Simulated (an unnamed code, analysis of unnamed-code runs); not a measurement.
# ThGeO4 (I4_1/amd): a line between two O sites for an added hole

Aim: the energy barrier that a trapped hole meets when it moves from one O atom to another one nearby in ThGeO4 (I4_1/amd). The model is a cell of 48 host atoms.

Calculated with the unnamed code; plane-wave PAW DFT, PBEsol+U; relaxation of all atoms of a supercell at fixed charge in a uniform background; PAW set soft_1.

Most raw output is cut from this account.

In doubt: warnings of the run leave room for a lower electronic state (unnamed code), so energies may not be the lowest and differences between runs may mislead.

### 1. Starting point

The cell holds 48 atoms: 8 Th, 8 Ge and 32 O. Its edges and angles: a = 9.749 Å, b = 9.749 Å, c = 10.236 Å, α = 58.3°, β = 58.3°, γ = 63.3°. It derives from ThGeO4 (space group I4_1/amd). Nearest the centre at fractional (0.410, 0.410, 0.590): Ge15 at 1.17 Å, O19 at 1.32 Å, O30 at 1.32 Å, Th2 at 2.10 Å, O47 at 2.69 Å, O34 at 2.69 Å, O26 at 2.82 Å, O21 at 2.82 Å.

Hubbard terms: Th f 5.0 eV, O p 5.0 eV. They were chosen, not fitted, to curb self-interaction in the shells named, the trial site's among them. The two sites are O30 and O19. The cell's shortest repeat is 9.7 Å.

### 2. The cell without the carrier

The neutral cell is relaxed first, from small random displacements, so that bond lengths and moments with the carrier can be set beside those of a relaxed cell without it.

neutral.relax/input.yaml reads:

```yaml
crystal:
  lattice:
    - [0.0, 7.23800396, 6.53084275]
    - [7.23800396, 0.0, 6.53084275]
    - [7.23800396, 7.23800396, 0.0]
  atoms:
    - { symbol: Th, position: [0.0, 0.0, 0.5] }
    - { symbol: Th, position: [0.25, 0.25, 0.75] }
    - { symbol: Th, position: [0.5, 0.5, 0.0] }
    - { symbol: Th, position: [0.75, 0.75, 0.25] }
    - { symbol: Th, position: [0.125, 0.625, 0.375] }
    - { symbol: Th, position: [0.375, 0.875, 0.625] }
    - { symbol: Th, position: [0.625, 0.125, 0.875] }
    - { symbol: Th, position: [0.875, 0.375, 0.125] }
[... 36 atom lines left out ...]
    - { symbol: O, position: [0.180837, 0.998197, 0.819163] }
    - { symbol: O, position: [0.430837, 0.248197, 0.069163] }
    - { symbol: O, position: [0.680837, 0.498197, 0.319163] }
    - { symbol: O, position: [0.930837, 0.748197, 0.569163] }
basis:
  ecutwfc: 420
  xc_grid: 2
hamiltonian:
  xc: pbesol
  hubbard:
    sites: [{ species: Th, l: f, u_eff: 5.0 }, { species: O, l: p, u_eff: 5.0 }]
    projectors: ortho-atomic
  pseudopotentials: { kind: paw, paw: { folder: soft_1 }, xc_functional: pbe }
kpoints:
  mp_grid: { grid: [1, 1, 1] }
scf:
  occupations: { method: fermi_dirac, width: 0.01 }
  max_iter: 120
  lower_state_search: "off"
output:
  forces: true
relax:
  f_tol: 0.02
  max_steps: 70
  random_displacement: { amplitude: 0.04, seed: 497 }
checkpoint:
  write: "../neutral.relax.run"
  compress: false
  write_wavefunctions: true
  write_every: 100000
```

The run is started by

```console
> dft run input.yaml --threads 4 --pin off --max-ram 9420MiB --backend cpu --events-out ev --progress --plain --runs-dir out
```

It took 16 s on 4 threads of INTEL XEON PLATINUM 8581C at 2.10GHz (Emerald Rapids), shared host; peak memory 1 GiB.

The largest displacement from an ideal site is 0.030 Å.

### 3. The hole on the first site

The nearest neighbour or neighbours of the site start displaced and the site's starting moment is changed by the carrier's spin, since a carrier doesn't trap itself in the undistorted lattice.

A.relax/input.yaml reads:

```yaml
crystal:
  lattice:
    - [0.0, 7.23800396, 6.53084275]
    - [7.23800396, 0.0, 6.53084275]
    - [7.23800396, 7.23800396, 0.0]
  atoms:
    - { symbol: Th, position: [-6.8e-05, -0.000241, 0.4997] }
    - { symbol: Th, position: [0.25011, 0.249589, 0.749537] }
    - { symbol: Th, position: [0.499923, 0.499762, -0.0003] }
    - { symbol: Th, position: [0.75011, 0.749581, 0.249535] }
    - { symbol: Th, position: [0.124934, 0.624747, 0.37472] }
    - { symbol: Th, position: [0.375111, 0.874592, 0.624525] }
    - { symbol: Th, position: [0.624942, 0.124752, 0.874711] }
    - { symbol: Th, position: [0.875097, 0.37459, 0.124526] }
[... 36 atom lines left out ...]
    - { symbol: O, position: [0.178016, 0.996882, 0.821624] }
    - { symbol: O, position: [0.427798, 0.247067, 0.071741] }
    - { symbol: O, position: [0.67798, 0.49691, 0.321589] }
    - { symbol: O, position: [0.927841, 0.74701, 0.5718] }
total_charge: 1
basis:
  ecutwfc: 420
  xc_grid: 2
hamiltonian:
  xc: pbesol
  hubbard:
    sites: [{ species: Th, l: f, u_eff: 5.0 }, { species: O, l: p, u_eff: 5.0 }]
    projectors: ortho-atomic
  pseudopotentials: { kind: paw, paw: { folder: soft_1 }, xc_functional: pbe }
kpoints:
  mp_grid: { grid: [1, 1, 1] }
magnetization:
  spin_polarized: true
  initial_magnetization: 1
  spin_locking: { lock_magnetization: hard }
scf:
  occupations: { method: fermi_dirac, width: 0.01 }
  max_iter: 120
  lower_state_search: "off"
output:
  forces: true
relax:
  f_tol: 0.015
  max_steps: 70
  escape_saddle: false
checkpoint:
  write: "../A.relax.run"
  compress: false
  write_wavefunctions: true
  write_every: 100000
```

Wall time 51 s (4 threads); peak memory 1.5 GiB.

The steps of the relaxation:

| step | energy less that of the first step (eV) | largest force component (eV/Å) |
| --- | --- | --- |
| 1 | 0.0000 | 2.9183 |
| 2 | -0.0772 | 3.0337 |
| 3 | -0.5515 | 1.0639 |
| 4 | -0.5859 | 0.5183 |
| 5 | -0.5956 | 0.0745 |
| 6 | -0.5968 | 0.0284 |
| 7 | -0.5974 | 0.0225 |
| 8 | -0.5976 | 0.0339 |
| 9 | -0.5979 | 0.0285 |
| 10 | -0.5981 | 0.0080 |
| 11 | -0.5981 | 0.0079 |

The atoms that moved most (Å):

| atom | dx | dy | dz | length |
| --- | --- | --- | --- | --- |
| O30 | 0.001 | 0.035 | 0.161 | 0.164 |
| Th5 | -0.001 | -0.104 | -0.032 | 0.109 |
| Ge15 | 0.001 | 0.098 | -0.038 | 0.105 |
| Th2 | 0.001 | 0.063 | -0.071 | 0.095 |
| O26 | 0.046 | -0.062 | 0.044 | 0.089 |
| O21 | -0.044 | -0.062 | 0.044 | 0.088 |
| O47 | -0.014 | 0.080 | 0.009 | 0.082 |
| O34 | 0.017 | 0.080 | 0.009 | 0.082 |

The moves above count from the input, in which the site's nearest neighbours were already displaced; the distances below compare with the cell without the carrier.

Distances from O30 without and with the hole:

| atom | without (Å) | with (Å) |
| --- | --- | --- |
| Ge15 | 1.74 | 1.86 |
| Th5 | 2.36 | 2.54 |
| Th2 | 2.49 | 2.71 |
| O19 | 2.61 | 2.62 |

The largest changes of the moments are 0.76 μB on O30, 0.01 μB on O21 and 0.01 μB on O26. The largest part sits on the chosen site.

### 4. The hole on the second site

The same start is made on the second site, to get the end of the hop.

B.relax/input.yaml reads:

```yaml
crystal:
  lattice:
    - [0.0, 7.23800396, 6.53084275]
    - [7.23800396, 0.0, 6.53084275]
    - [7.23800396, 7.23800396, 0.0]
  atoms:
    - { symbol: Th, position: [-6.8e-05, -0.000241, 0.4997] }
    - { symbol: Th, position: [0.25011, 0.249589, 0.749537] }
[... 12 atom lines left out ...]
    - { symbol: Ge, position: [0.499853, 0.520059, 0.479069] }
[... 3 atom lines left out ...]
    - { symbol: O, position: [0.502854, 0.321667, 0.67743], spin: 1.0 }
[... 10 atom lines left out ...]
    - { symbol: O, position: [0.322149, 0.50235, 0.49687] }
[... 3 atom lines left out ...]
    - { symbol: O, position: [0.497405, 0.677472, 0.502298] }
[... 12 atom lines left out ...]
    - { symbol: O, position: [0.67798, 0.49691, 0.321589] }
    - { symbol: O, position: [0.927841, 0.74701, 0.5718] }
total_charge: 1
basis:
  ecutwfc: 420
  xc_grid: 2
hamiltonian:
  xc: pbesol
  hubbard:
    sites: [{ species: Th, l: f, u_eff: 5.0 }, { species: O, l: p, u_eff: 5.0 }]
    projectors: ortho-atomic
  pseudopotentials: { kind: paw, paw: { folder: soft_1 }, xc_functional: pbe }
kpoints:
  mp_grid: { grid: [1, 1, 1] }
magnetization:
  spin_polarized: true
  initial_magnetization: 1
  spin_locking: { lock_magnetization: hard }
scf:
  occupations: { method: fermi_dirac, width: 0.01 }
  max_iter: 120
  lower_state_search: "off"
output:
  forces: true
relax:
  f_tol: 0.015
  max_steps: 70
  escape_saddle: false
checkpoint:
  write: "../B.relax.run"
  compress: false
  write_wavefunctions: true
  write_every: 100000
```

Run time: 50 s. Hardware: 4 threads; peak memory 1.5 GiB; 3.1 min of CPU time.

Distances from O19 without and with the hole:

| atom | without (Å) | with (Å) |
| --- | --- | --- |
| Ge15 | 1.74 | 1.86 |
| Th7 | 2.36 | 2.54 |
| Th2 | 2.49 | 2.71 |
| O30 | 2.61 | 2.62 |

The largest changes of the moments are 0.76 μB on O19, 0.01 μB on O21 and 0.01 μB on O26. The largest part sits on the chosen site.

### 5. Points on the line between the two structures

All atoms move on the straight line between the two relaxed structures, 5.57 amu^1/2 Å long in mass-weighted terms. Each point starts from the state of the point before, once from either end, so that both localised states can be followed; the midpoint is also started with the carrier shared.

A.x0500/input.yaml reads:

```yaml
crystal:
  lattice:
    - [0.0, 7.23800396, 6.53084275]
    - [7.23800396, 0.0, 6.53084275]
    - [7.23800396, 7.23800396, 0.0]
  atoms:
    - { symbol: Th, position: [0.000505, -0.000267, 0.499564] }
    - { symbol: Th, position: [0.244844, 0.244042, 0.75523] }
[... 12 atom lines left out ...]
    - { symbol: Ge, position: [0.507466, 0.506676, 0.492609] }
[... 3 atom lines left out ...]
    - { symbol: O, position: [0.506615, 0.325559, 0.673736] }
[... 10 atom lines left out ...]
    - { symbol: O, position: [0.326337, 0.505839, 0.49346], spin: 1.0 }
[... 3 atom lines left out ...]
    - { symbol: O, position: [0.497115, 0.679093, 0.502962] }
[... 12 atom lines left out ...]
    - { symbol: O, position: [0.679878, 0.496329, 0.320191] }
    - { symbol: O, position: [0.927933, 0.746801, 0.571105] }
total_charge: 1
basis:
  ecutwfc: 420
  xc_grid: 2
hamiltonian:
  xc: pbesol
  hubbard:
    sites: [{ species: Th, l: f, u_eff: 5.0 }, { species: O, l: p, u_eff: 5.0 }]
    projectors: ortho-atomic
  pseudopotentials: { kind: paw, paw: { folder: soft_1 }, xc_functional: pbe }
kpoints:
  mp_grid: { grid: [1, 1, 1] }
magnetization:
  spin_polarized: true
  initial_magnetization: 1
  spin_locking: { lock_magnetization: hard }
scf:
  occupations: { method: fermi_dirac, width: 0.01 }
  max_iter: 120
  lower_state_search: "off"
output:
  forces: true
  eigenvalues: true
  eigenstates: { localisation: true }
  write_density: true
  write_potential: true
  volumetric_format: npy
checkpoint:
  read: "../A.x0375.run"
  write: "../A.x0500.run"
  compress: false
  write_wavefunctions: true
  write_every: 100000
```

Run time: 11 s. Hardware: 4 threads; peak memory 1.5 GiB.

From eigenstates.tsv, first k-point; energies on the run's zero. The participation number counts the atoms that a state is spread over, of 48; bands count from 0.

| spin | band | energy (eV) | occupation | participation | largest share on | share |
| --- | --- | --- | --- | --- | --- | --- |
| down | 193 | 6.335 | 1.00 | 16.1 | O19 | 0.14 |
| down | 194 | 6.390 | 1.00 | 28.1 | O43 | 0.08 |
| down | 195 | 6.481 | 1.00 | 12.3 | O19 | 0.18 |
| down | 196 | 6.518 | 1.00 | 11.4 | O19 | 0.20 |
| down | 197 | 6.756 | 1.00 | 12.5 | O24 | 0.12 |
| down | 198 | 6.770 | 1.00 | 12.4 | O42 | 0.10 |
| down | 199 | 7.284 | 0.00 | 1.8 | O30 | 0.75 |
| down | 200 | 12.046 | 0.00 | 43.7 | Ge15 | 0.05 |
| down | 201 | 13.265 | 0.00 | 21.3 | Ge15 | 0.13 |
| down | 202 | 13.412 | 0.00 | 28.4 | Ge10 | 0.07 |
| down | 203 | 13.513 | 0.00 | 18.3 | Th5 | 0.12 |
| up | 194 | 6.311 | 1.00 | 15.3 | O19 | 0.13 |
| up | 195 | 6.378 | 1.00 | 27.6 | O43 | 0.08 |
| up | 196 | 6.460 | 1.00 | 13.8 | O26 | 0.11 |
| up | 197 | 6.463 | 1.00 | 12.3 | O19 | 0.18 |
| up | 198 | 6.750 | 1.00 | 12.2 | O24 | 0.12 |
| up | 199 | 6.763 | 1.00 | 12.2 | O42 | 0.10 |
| up | 200 | 12.016 | 0.00 | 41.7 | Ge15 | 0.06 |
| up | 201 | 13.197 | 0.00 | 18.7 | Ge15 | 0.15 |
| up | 202 | 13.408 | 0.00 | 27.9 | Ge10 | 0.07 |
| up | 203 | 13.491 | 0.00 | 7.1 | Th5 | 0.35 |
| up | 204 | 13.508 | 0.00 | 18.2 | Ge13 | 0.11 |

Under PBEsol+U (5 eV) at the zone centre alone, the highest filled state is spin down, spread over 12 of 48 atoms, and the lowest empty one, 0.51 eV above it, is spin down, spread over 2 of 48 atoms.

The largest moments in the atoms' spheres: O30 0.66, O21 0.03, O26 0.03, O19 0.02, O47 0.02, O34 0.02 μB.

Spin density in the ac plane at fractional y = 0.410, through the centre, with atoms of Th and Ge and O within 0.45 Å of it.

Values in units of 1e-2 e/Å³, 13 rows by 16 columns, each cell a mean:
```
 0.1  1.1  1.1  0.1  0.0  0.0  0.0  0.0  0.0  0.0  0.0  0.0  0.0  0.0  0.0  0.0
 0.0  0.3  1.8  0.2  0.0  0.0  0.0  0.0  0.0  0.0  0.0  0.0  0.0  0.0  0.0  0.0
 0.0  0.0  0.4  0.4  0.0  0.0  0.0  0.0  0.0  0.0  0.0  0.0  0.0  0.0  0.0  0.0
 0.0  0.0 -0.1 -0.2 -0.1 -0.1  0.1  0.3  0.1  0.0  0.0  0.0  0.0  0.0  0.0  0.0
 0.4  0.1  0.0 -0.1 -0.2 -0.2 -0.1  0.3  0.2  0.0  0.0  0.0  0.0  0.0  0.0  0.1
 0.0  0.0  0.0 -0.2 -0.3  0.9  0.3 -0.1 -0.1  0.0  0.0  0.0  0.0  0.0  0.0  0.0
 0.0  0.0  0.0  0.0  0.8  8.1  9.4  1.5 -0.3 -0.1  0.0  0.0  0.0  0.0  0.0  0.0
 0.0  0.0  0.0  0.0  0.0  1.0  2.8  1.6  0.0 -0.1  0.0  0.0  0.0  0.0  0.0  0.0
 0.0  0.0  0.0  0.0  0.0  0.0  0.1  0.1  0.0  0.0  0.0  0.0  0.2  0.0  0.0  0.0
 0.0  0.0  0.1  0.4  1.1  0.3  0.0  0.0  0.0  0.0  0.0  0.0  0.0  0.0  0.0  0.0
 0.0  0.0  0.0  0.0  0.1  0.1  0.0  0.0  0.0  0.0  0.0  0.0  0.0  0.0  0.0  0.0
 0.0  0.0  0.0  0.0  0.0  0.0  0.0  0.0  0.0  0.0  0.0  0.0  0.0  0.0  0.0  0.0
 0.0  0.1  0.0  0.0  0.0  0.0  0.0  0.0  0.0  0.0  0.0  0.0  0.0  0.0  0.1  0.0
```
Columns run along a (9.7 Å), rows up along c (10.2 Å). Atoms in or near the plane, at fractional coordinates: Th at (0.88, 0.12), Ge at (0.87, 0.63), O at (0.13, 0.87), O at (0.70, 0.80), O at (0.25, 0.25), O at (0.05, 0.63).

Electrostatic potential energy in the ac plane at fractional y = 0.410, through the centre, with atoms of Th and Ge and O within 0.45 Å of it. With pseudopotentials it is smooth inside the atoms' cores, unlike the true potential.

Ten even steps from '_' (-35 eV) to '@' (15 eV), each cell a mean:
```
%%%%%%%%@@@@@@@@@@@@@@%%##++::::==**%%@@@@@@@@%%##**##
%%%%++--++@@@@@@@@@@@@@@@@%%##****##%%@@@@@@@@@@@@%%%%
@@@@++....++@@@@@@@@@@@@@@@@%%%%%%%%%%@@@@@@@@@@@@@@@@
@@@@%%==::--%%@@@@@@@@@@@@@@@@@@%%====##@@@@@@@@@@@@@@
@@@@@@%%####@@@@@@@@@@@@@@@@@@@@%%--..::##@@@@@@@@@@@@
@@@@@@%%%%%%%%@@@@@@@@@@@@@@@@@@@@##--..==%%@@@@@@@@@@
@@@@@@%%####%%%%@@@@@@@@@@@@@@@@@@@@%%******####%%@@@@
**##%%%%%%####%%%%@@@@@@%%%%@@@@@@@@@@%%##======**%%##
::::++%%%%%%##%%%%%%@@%%##**##@@@@@@@@@@##========++++
--..::##@@%%%%%%%%%%%%%%##****%%@@@@@@@@%%**========**
##**++##@@@@@@%%%%%%%%%%##++++**%%@@@@@@@@%%**======**
%%@@@@@@@@@@@@@@%%%%%%%%##**==++##%%@@@@@@@@%%##****##
@@@@@@@@@@@@@@@@@@@@%%%%%%##****##%%@@@@@@@@@@@@@@%%%%
@@@@@@@@@@@@@@@@@@@@@@@@@@%%%%%%%%%%@@@@@@@@@@@@@@@@@@
@@@@@@@@@@@@@@@@@@@@@@@@@@@@@@@@@@%%%%%%@@@@@@@@@@@@@@
@@@@@@@@@@##%%@@@@@@@@@@@@@@@@@@@@@@%%##@@@@@@@@@@@@@@
@@@@@@@@%%--::==%%@@@@@@@@@@@@@@@@@@@@%%%%@@@@@@@@@@@@
@@@@@@@@%%==____==@@@@@@@@@@@@@@@@@@@@%%%%##%%%%@@@@@@
@@@@@@@@@@%%--..--##@@@@@@@@@@@@@@@@%%##**==--++##%%@@
@@@@@@@@@@@@%%####%%%%%%%%%%@@@@@@@@%%##==______::**%%
%%@@@@@@@@@@@@@@@@%%%%******##%%%%@@@@%%++________..**
##%%@@@@@@@@@@@@@@%%##++--..--**%%%%@@%%##::________--
**%%@@@@@@@@@@@@@@@@%%**::____..++%%@@@@%%**::______..
**%%@@@@@@@@@@@@@@@@@@##==..____--##%%@@@@%%##==::..==
```
Columns run along a (9.7 Å; values clipped at the 3rd and 97th percentile), rows up along c (10.2 Å). Atoms in or near the plane, at fractional coordinates: Th at (0.88, 0.12), Ge at (0.87, 0.63), O at (0.13, 0.87), O at (0.70, 0.80), O at (0.25, 0.25), O at (0.05, 0.63).

Valence density in the ac plane at fractional y = 0.410, through the centre, with atoms of Th and Ge and O within 0.45 Å of it. It is the smooth field of the valence electrons, not physical close to the nuclei.

Values in units of 1e0 e/Å³, 13 rows by 16 columns, each cell a mean:
```
0.4 1.2 1.0 0.2 0.0 0.0 0.1 0.2 0.6 0.7 0.3 0.1 0.1 0.1 0.2 0.2
0.2 1.6 4.4 1.5 0.1 0.0 0.0 0.0 0.1 0.5 1.0 0.5 0.1 0.0 0.0 0.0
0.0 0.2 0.9 0.9 0.2 0.0 0.0 0.0 0.0 0.4 3.0 3.8 0.7 0.1 0.0 0.0
0.3 0.1 0.2 0.2 0.1 0.1 0.2 0.3 0.2 0.1 0.5 1.6 1.1 0.4 0.2 0.3
3.4 1.7 0.2 0.2 0.2 0.2 0.3 1.0 0.9 0.2 0.0 0.1 0.6 6.7 4.2 1.1
1.8 2.4 0.5 0.1 0.3 0.6 0.4 0.5 0.9 0.4 0.1 0.0 0.1 2.3 5.2 0.8
0.2 0.3 0.2 0.1 0.1 0.4 0.4 0.2 0.4 0.4 0.2 0.1 0.0 0.1 0.3 0.3
0.1 0.1 0.1 0.1 0.0 0.0 0.1 0.1 0.1 0.2 0.5 0.4 0.1 0.0 0.1 0.1
0.0 0.1 0.5 1.5 0.7 0.1 0.0 0.0 0.0 0.1 0.5 1.0 0.4 0.1 0.0 0.0
0.0 0.1 0.4 3.5 5.1 0.9 0.1 0.1 0.1 0.1 0.1 0.3 0.4 0.3 0.1 0.1
0.1 0.1 0.1 0.5 1.5 0.9 0.2 0.2 0.3 0.4 0.3 0.2 1.0 1.3 0.9 0.2
0.2 0.1 0.0 0.1 0.1 0.2 0.3 0.8 0.8 0.5 0.3 0.2 0.8 1.3 1.2 1.0
0.3 0.1 0.1 0.0 0.0 0.1 0.2 0.9 1.5 1.0 0.3 0.1 0.2 0.7 1.3 1.1
```
Columns run along a (9.7 Å), rows up along c (10.2 Å). Atoms in or near the plane, at fractional coordinates: Th at (0.88, 0.12), Ge at (0.87, 0.63), O at (0.13, 0.87), O at (0.70, 0.80), O at (0.25, 0.25), O at (0.05, 0.63).

Free energies from the first end:

| started from | fraction | energy (eV) | moment change on O30 (μB) | on O19 (μB) |
| --- | --- | --- | --- | --- |
| first site | 0 | 0.000 | 0.76 | 0.00 |
| first site | 0.125 | 0.033 | 0.74 | 0.00 |
| first site | 0.25 | 0.132 | 0.72 | 0.00 |
| first site | 0.375 | 0.293 | 0.70 | 0.01 |
| first site | 0.5 | 0.513 | 0.66 | 0.02 |
| first site | 0.625 | 0.293 | 0.01 | 0.70 |
| second site | 0.875 | 0.033 | 0.00 | 0.74 |
| second site | 0.75 | 0.132 | 0.00 | 0.72 |
| second site | 0.625 | 0.293 | 0.01 | 0.70 |
| second site | 0.5 | 0.513 | 0.02 | 0.66 |
| second site | 0.375 | 0.293 | 0.70 | 0.01 |
| shared | 0.5 | 0.629 | 0.36 | 0.36 |
| second site | 1 | 0.000 | 0.00 | 0.76 |

### 6. Outcome

| Item | Value |
| --- | --- |
| barrier forward | 0.51 eV |
| barrier backward | 0.51 eV |
| distance of the two sites without the carrier | 2.61 Å |
| carrier at the midpoint | on one site |

In words: On this line the hole must cross 0.51 eV to hop 2.61 Å; both ends have the same energy within 0.005 eV. At the midpoint the lowest state found keeps the carrier on one site, so the two localised curves cross in a cusp. This suggests weak coupling and a hop slower than the barrier alone implies, though U itself penalises the shared state. With an assumed attempt frequency of 1e13 per second the rate at 300 K would be 2e+04 per second for this barrier, if every crossing succeeded. A straight line need not be the lowest path, so the true barrier at this U can be lower, or higher if the ends can still break their symmetry. No run compares the localised hole with one spread in the band, so its binding is unknown and the barrier may exceed it. The program's search for lower electronic states was switched off in all runs, so that each state is followed; none is shown to be the lowest at its structure. No image-charge correction is applied; it nearly cancels along the line while the charge stays localised. Limits: sampling at the zone centre alone can move energies of charged and open-shell states by tenths of an eV or more in cells of this size; gap and trapping depend on the U chosen (Th f 5.0 eV, O p 5.0 eV); spin–orbit coupling, which can matter with heavy atoms, is left out.

[Logs are printed without paths, hosts, clocks, repeated set-up lines and the standing remarks that a program may print on its own settings, such as how far it seeks lower states.]

[Hosts, paths, dates, database ids (printed as entryN), source tags and the programs' standing remarks are cut or masked in the printed files.]
